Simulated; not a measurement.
# I_C in SiC (P6_3mc), charge +2, part 2 of 2

One charge state (+2) of a substitutional impurity in SiC (P6_3mc), run in a cell of 108 host atoms with 1 C taken out and 1 I put in.

Plane-wave PAW DFT, r2SCAN; relaxation and single points of a defect supercell at fixed charge in a uniform background.

So far: Set-up; Geometry, r2SCAN.

## 2. Geometry, r2SCAN (continued)

Level of this step: plane-wave PAW DFT, r2SCAN; relaxation of all atoms of a defect supercell at fixed charge in a uniform background; PAW set soft_1.

Step by step:

```csv
step,energy less that of the first step (eV),largest force component (eV/Å)
1,0.0000,31.5068
2,-14.0501,12.7702
3,-21.9647,5.4504
4,-24.1624,0.7941
5,-24.3155,0.2202
6,-24.3226,0.1934
7,-24.3254,0.0800
8,-24.3264,0.0480
9,-24.3269,0.0274
10,-24.3273,0.0508
11,-24.2409,0.9382
12,-24.3060,0.4401
13,-24.3359,0.1173
14,-24.3418,0.0871
15,-24.3433,0.0305
16,-24.3435,0.0143
```

Relaxation steps 11, 12 were tried and not accepted.

The atoms that moved most (Å, from the sites as typed, ahead of the random displacement, the mean shift of all atoms taken out):

| atom | dx | dy | dz | length |
| --- | --- | --- | --- | --- |
| Si101 | 0.003 | 0.627 | -0.229 | 0.667 |
| Si51 | 0.005 | -0.011 | 0.541 | 0.541 |
| Si53 | -0.378 | -0.236 | -0.169 | 0.477 |
| Si89 | 0.347 | -0.210 | -0.166 | 0.438 |
| Si85 | 0.038 | 0.009 | 0.088 | 0.096 |
| Si37 | 0.006 | -0.044 | 0.085 | 0.096 |
| I59 | -0.016 | 0.092 | 0.019 | 0.095 |
| C93 | 0.042 | 0.014 | 0.080 | 0.091 |

The largest force component ends at 0.0143 eV/Å, within the tolerance of 0.02 eV/Å. The energy fell by 24.34 eV, counted from the randomly displaced start.

Neighbours of I59 at the end:

```csv
atom,distance (Å)
Si89,2.388
Si53,2.402
Si51,2.411
Si101,2.474
C71,3.036
C107,3.051
C23,3.097
C57,3.113
C95,3.124
C93,3.137
C104,3.139
```

Among the atoms that came to bonding distance: Si101–Si5 2.54 Å (from 3.08); Si101–Si77 2.56 Å (from 3.08).

## 3. Single point

The relaxed structure is kept and the sampling changed to a 2×2×2 shifted mesh. This run also reports how far each state near the gap is spread, and the spin density at the nuclei.

The sampling is now a 2×2×2 shifted mesh.

qp2_M1.point/input.yaml

```yaml
crystal:
  checkpoint: "../qp2_M1.relax.run"
  host: checkpoint
total_charge: 2
basis:
  ecutwfc: 500
  xc_grid: 2
hamiltonian:
  xc: r2scan
  pseudopotentials: { kind: paw, paw: { folder: soft_1 } }
kpoints:
  mp_grid: { grid: [2, 2, 2], shift: [0.5, 0.5, 0.5] }
magnetization:
  spin_polarized: true
  initial_magnetization: 1
  spin_locking: { lock_magnetization: hard }
scf:
  occupations: { method: fermi_dirac, width: 0.01 }
  max_iter: 60
output:
  forces: true
  eigenvalues: true
  charged_corrections:
    epsilon: [7.09, 7.09, 7.35]
    static_epsilon: [10.43, 10.43, 10.95]
    defect_position: [0.555556, 0.444444, 0.541528]
  eigenstates: { localisation: true }
  populations: true
  efg: {}
checkpoint:
  read: "../qp2_M1.relax.run"
  write: "../qp2_M1.point.run"
  compress: false
  write_wavefunctions: false
  write_every: 100000
```

On the command line:

```console
$ dft run input.yaml --threads 4 --pin off --max-ram 15073MiB --backend cpu --events-out ev --progress --plain --runs-dir out
```

Numbers of over 12 decimals in the logs are rounded to 6 here.

Output:

```text
[...]
crystal.checkpoint: the structure is that of <dir>, a `relax` run, at its step 16: its result, under r2scan at a charge of 2 e; 108 atoms read, 0 with a starting moment; crystal.structure_sha256 for this input is
I: output.efg is read without spin–orbit coupling, which moves field gradients at and beside such atoms by some per cent and up to a factor of two; PAW files take it under magnetization.noncollinear and magnetization.spin_orbit
[...]
Crystal: 108 atoms, lattice volume = 1116.095 Å³
Basis set: ecut = 500 eV, 28399 PW (Γ), exchange–correlation on 144×144×240 points (8 copies of the dense FFT grid, shifted against one another)
Bands: 330, of which v1, the nominal top of the filled ones, is band 222 counted from 1 (221 counted from 0)
Symmetry: 1 space group operations
[...]
k-points: 4 of 8 (time reversal used)
[...]
Stability of the state it starts from, as read at its close in the collinear treatment: not read, because the mixer in use, unlike msr1, does not test its closes by its own steps (another_mixer); its run was given moments
Starting moments: Σ|m| = 1 μB on 108 of 108 sites; this step starts from the density that it was given
[...]
SCF iter  11: F=-55421.027820 eV  HF=-55421.027820 eV  |F-HF|=2.38e-9  |Δ(HF+E_count)|=   3.23e-9  Δρ=6.30e-7 (↑6.30e-7 ↓6.08e-7)  dr2=1.25e-8  dr2_τ=5.05e-11  dr2_m=2.21e-10  M=1.000 μB ∫|m|=1.137 μB  ethr=7.42e-12  ⟨swp⟩=3.5  Hψ=6178  notcnv=0
SCF 1 converged in 11 iterations: F = -55421.027820 eV  dr2 = 1.25e-8
[...]
this state was not tested for a lower state beside it, because the mixer in use, unlike msr1, does not test its closes by its own steps (another_mixer; see scf.mixing.algorithm and scf.lower_state_search)
SCF converged after 11 iterations
Magnetization: 1.0000 μB (222.0000 up, 221.0000 down)
Absolute magnetization: 1.1407 μB (∫|ρ↑−ρ↓|, with the PAW one-centre terms)
[...]
Per-site moments (μB) at R_I (Å): [(0.000287025, 0.773919), (0.00417359, 0.765360), (0.00147074, 0.770754), [... 105 left out ...]
Free energy (F): -55421.027820 eV
[...]
Internal energy: -55421.027820 eV  (E = F + TS)
E sigma→0 (E₀):  -55421.027820 eV
Fermi energy:    11.558036 (↑ 11.641499, ↓ 10.765721) eV
[...]
--- Forces (eV/Å), atoms counted from 1 ---
  atom   1  Si     0.02331323    -0.02940605     0.01897347
  atom   2  Si    -0.03640983     0.01048720     0.04547214
  [... 20 atoms left out ...]
  atom  23  C     -0.08283419     0.01389666    -0.03709824
  [... 23 atoms left out ...]
  atom  47  C      0.04301261     0.04579353     0.01333906
  [... 3 atoms left out ...]
  atom  51  Si     0.03687336    -0.01918962    -0.09537624
  [... 1 atom left out ...]
  atom  53  Si     0.24838811     0.12253605     0.11586616
  [... 5 atoms left out ...]
  atom  59  I     -0.05642471    -0.17490244     0.04535012
  [... 11 atoms left out ...]
  atom  71  C     -0.09779839    -0.03588001    -0.04020362
  [... 17 atoms left out ...]
  atom  89  Si     0.03702253     0.00338865     0.05211099
  [... 5 atoms left out ...]
  atom  95  C     -0.05339900    -0.06859892    -0.02849634
  [... 5 atoms left out ...]
  atom 101  Si    -0.01746021     0.12598354    -0.01839417
  [... 5 atoms left out ...]
  atom 107  C     -0.04975555     0.07675123    -0.07444921
  [... 1 atom left out ...]
  max |Σ_I F_I| component: 2.65e-2 eV/Å
--- PAW observables at the nuclei: V_zz in 10²¹ V/m², potentials from the cell's mean, atoms counted from 1 ---
  [... 44 lines on atoms farther from the defect left out ...]
  atom  23  C  V_zz =    +0.875762   η = 0.5552   by run symmetry: allowed
            electrostatic potential = -418.506666 V   contact ρ = 865.662849 e/Å³   contact ρ_s (e/Å³): all electrons +0.077230, valence +0.072057
  [... 46 lines on atoms farther from the defect left out ...]
  atom  47  C  V_zz =    +0.786918   η = 0.5160   by run symmetry: allowed
[...]
atom  51  Si V_zz =   +10.207745   η = 0.0179   by run symmetry: allowed
[...]
atom  53  Si V_zz =    +9.888542   η = 0.0669   by run symmetry: allowed
[...]
atom  59  I  V_zz =   -10.711489   η = 0.1551   by run symmetry: allowed
[...]
atom  71  C  V_zz =    +0.894256   η = 0.5777   by run symmetry: allowed
[...]
atom  89  Si V_zz =    +9.615544   η = 0.0649   by run symmetry: allowed
[...]
atom  95  C  V_zz =    +0.815439   η = 0.4883   by run symmetry: allowed
[...]
atom 101  Si V_zz =    +5.267371   η = 0.1150   by run symmetry: allowed
[...]
atom 107  C  V_zz =    +1.003244   η = 0.5734   by run symmetry: allowed
[...]
F Makov-Payne    = n/a  (the rows are of the electrons' constant alone; dft place-levels tells what screens the charge)
[...]
--- Band table (eV; the first three rows and the last of 8) ---
[...]
[... further k-points left out ...]
--- Löwdin populations: 108 sites ---
  site symbol       q [e]    m [muB]
     0     Si      2.9179     0.0015
     1     Si      2.9236     0.0111
  [... 20 atoms left out ...]
    22      C      4.9670     0.0034
  [... 23 atoms left out ...]
    46      C      4.9728     0.0236
  [... 3 atoms left out ...]
    50     Si      3.0443     0.0383
  [... 1 atom left out ...]
    52     Si      3.0572     0.0289
  [... 5 atoms left out ...]
    58      I     16.1975     0.0264
  [... 11 atoms left out ...]
    70      C      4.9723     0.0288
  [... 17 atoms left out ...]
    88     Si      3.0618     0.0212
  [... 5 atoms left out ...]
    94      C      4.9669     0.0038
  [... 5 atoms left out ...]
   100     Si      3.1633     0.3156
  [... 5 atoms left out ...]
   106      C      4.9700     0.0272
  [... 1 atom left out ...]
  spilling = 0.010381 (of n_electrons = 443.000000)
```

It took 3.5 min on 4 threads of Intel Xeon 6975P-C (Granite Rapids), shared host; peak memory 9.4 GiB; 13 min of CPU time.

Under r2SCAN at a 2×2×2 shifted mesh the largest force component on this structure is 0.26 eV/Å, so it isn't at rest in these settings.

From eigenstates.tsv, first k-point; energies on the run's zero. The participation number counts the atoms that a state is spread over, of 108; bands count from 0.

```
spin  band  energy (eV)  occupation  participation  largest share on  share
down   215        9.026        1.00           68.1               C72   0.03
down   216        9.111        1.00           68.5               C22   0.03
down   217        9.241        1.00           77.2              C103   0.03
down   218        9.274        1.00           71.0               C46   0.03
down   219        9.342        1.00           69.4               C36   0.03
down   220        9.484        1.00           70.4               C72   0.03
down   221       11.901        0.00           40.9              Si51   0.07
down   222       12.458        0.00           64.7              Si89   0.06
down   223       12.748        0.00           81.1              Si89   0.02
down   224       12.847        0.00           83.1             Si101   0.03
down   225       12.899        0.00           85.4               I59   0.03
  up   216        9.105        1.00           68.2               C22   0.03
  up   217        9.234        1.00           77.2              C103   0.02
  up   218        9.268        1.00           70.4               C46   0.03
  up   219        9.337        1.00           68.6               C36   0.03
  up   220        9.479        1.00           69.8               C72   0.03
  up   221       11.301        1.00           18.2             Si101   0.19
  up   222       12.298        0.00           47.6              Si89   0.07
  up   223       12.552        0.00           68.7              Si51   0.05
  up   224       12.734        0.00           81.4              Si89   0.02
  up   225       12.857        0.00           81.7              Si50   0.02
  up   226       12.954        0.00           35.4              Si51   0.12
```

Under r2SCAN at the first k-point of a 2×2×2 shifted mesh, the highest filled state is spin up, spread over 18 of 108 atoms, and the lowest empty one, 0.60 eV above it, is spin down, spread over 41 of 108 atoms.

Valence electrons by atom (Löwdin), nearest atoms first, with the excess over far atoms of the same element, which can also hold differences between inequivalent host sites (the log counts sites from 0):

```
 atom  distance from the centre (Å)  electrons  excess
  I59                          0.09     16.197       -
 Si89                          2.33      3.062   0.137
 Si53                          2.36      3.057   0.132
 Si51                          2.43      3.044   0.119
Si101                          2.55      3.163   0.238
  C23                          3.11      4.967  -0.005
  C95                          3.11      4.967  -0.005
  C47                          3.11      4.973   0.000
```

The largest moments in the atoms' spheres: Si101 0.07, C71 0.02, C107 0.02, C83 0.02, C47 0.01, I59 0.01 μB.

Isotropic hyperfine couplings from the contact spin densities (Fermi contact term with core polarisation, no dipolar part), the largest:

```csv
atom,isotope,distance from the centre (Å),contact spin density (e/Å³),A (MHz)
I59,127I,0.09,4.87,650.1
Si101,29Si,2.55,1.18,-154.9
C71,13C,3.12,0.321,53.5
C107,13C,3.12,0.292,48.6
Si50,29Si,3.18,0.363,-47.8
C11,13C,3.13,0.211,35.2
C47,13C,3.11,0.186,31.1
Si2,29Si,4.47,0.227,-29.9
Si38,29Si,4.46,0.205,-27.0
C83,13C,5.32,0.154,25.7
```

From the caveats of place-levels on the r2SCAN run of this state at a 2×2×2 shifted mesh, each cut to its opening words:

- charge +2 (1 μB): it parts from the run at its places by a charge that spreads by about 2.9 Å along one vector (1.4 Å or more is wide), by its potential at epsilon [7.09, 7.09, [...]
- charge +2 (1 μB): the far atoms show a dipole or second moment of the defect's charge, for which the correction takes or leaves out 0.074 eV: further moments aren't read, and [...]
- charge +2 (1 μB): its sublattices stand up to 0.0504 Å off the host's, which by the two runs' forces adds about +0.01 eV to its energy against the host's, and moves the band [...]
- charge +2 (1 μB): flagged: stability check not made

## 4. Results

```json
{
 "charge": "+2",
 "total moment": "1.00 μB, locked in the input",
 "energy gained in the first finished relaxation of this state as set up": "24.34 eV, from the randomly displaced start",
 "largest displacement from the ideal sites": "0.67 Å",
 "neighbours of I59": "Si 2.39, Si 2.40, Si 2.41, Si 2.47, C 3.04, C 3.05, C 3.10 Å",
 "move of I59 off its site": "0.10 Å",
 "highest filled state at the first k-point": "spin up, spread over 18 of 108 atoms",
 "lowest empty state at the first k-point": "0.60 eV above it, spin down, spread over 41 of 108 atoms"
}
```

In words: At charge +2 the cell relaxes by 24.34 eV from its start (a figure that depends in part on that start) in its first finished relaxation; after the last one (r2SCAN) atoms stand up to 0.67 Å from the ideal sites; at the first k-point the highest filled state is spread over 18 of 108 atoms and the lowest empty one lies 0.60 eV above it. place-levels (r2SCAN) holds charge +2 at 1 μB, and puts (+2/+1) at 1.57 eV above the valence top, with a gap of 2.37 eV. The energy fell by 24.343 eV from the randomly displaced start; against the sites as typed, Si101 ends farthest off, by 0.67 Å, once the mean shift is taken out. Against a neutral run at the same places, place-levels reads the difference in charge as wide (2.88 Å where it is widest against the cell, wide from 1.39 Å); the carrier so read can be that of either run. What this leaves open: r2SCAN makes the gap too small and tends to spread out bound carriers; spin–orbit coupling, which can matter with heavy atoms, is left out; force components of up to 0.26 eV/Å remain in a run at the final settings.

[Logs are printed without paths, hosts, clocks, repeated set-up lines and the standing remarks that a program may print on its own settings, such as how far it seeks lower states.]

[Hosts, paths, dates, database ids (printed as entryN), source tags and the programs' standing remarks are cut or masked in the printed files.]

[A defect's name tells the site on which it was built; relaxed atoms can leave that site.]

[For some hosts the program warned that the k-mesh of the response run may be too coarse for force constants and the static dielectric constant; such warnings are not shown here.]
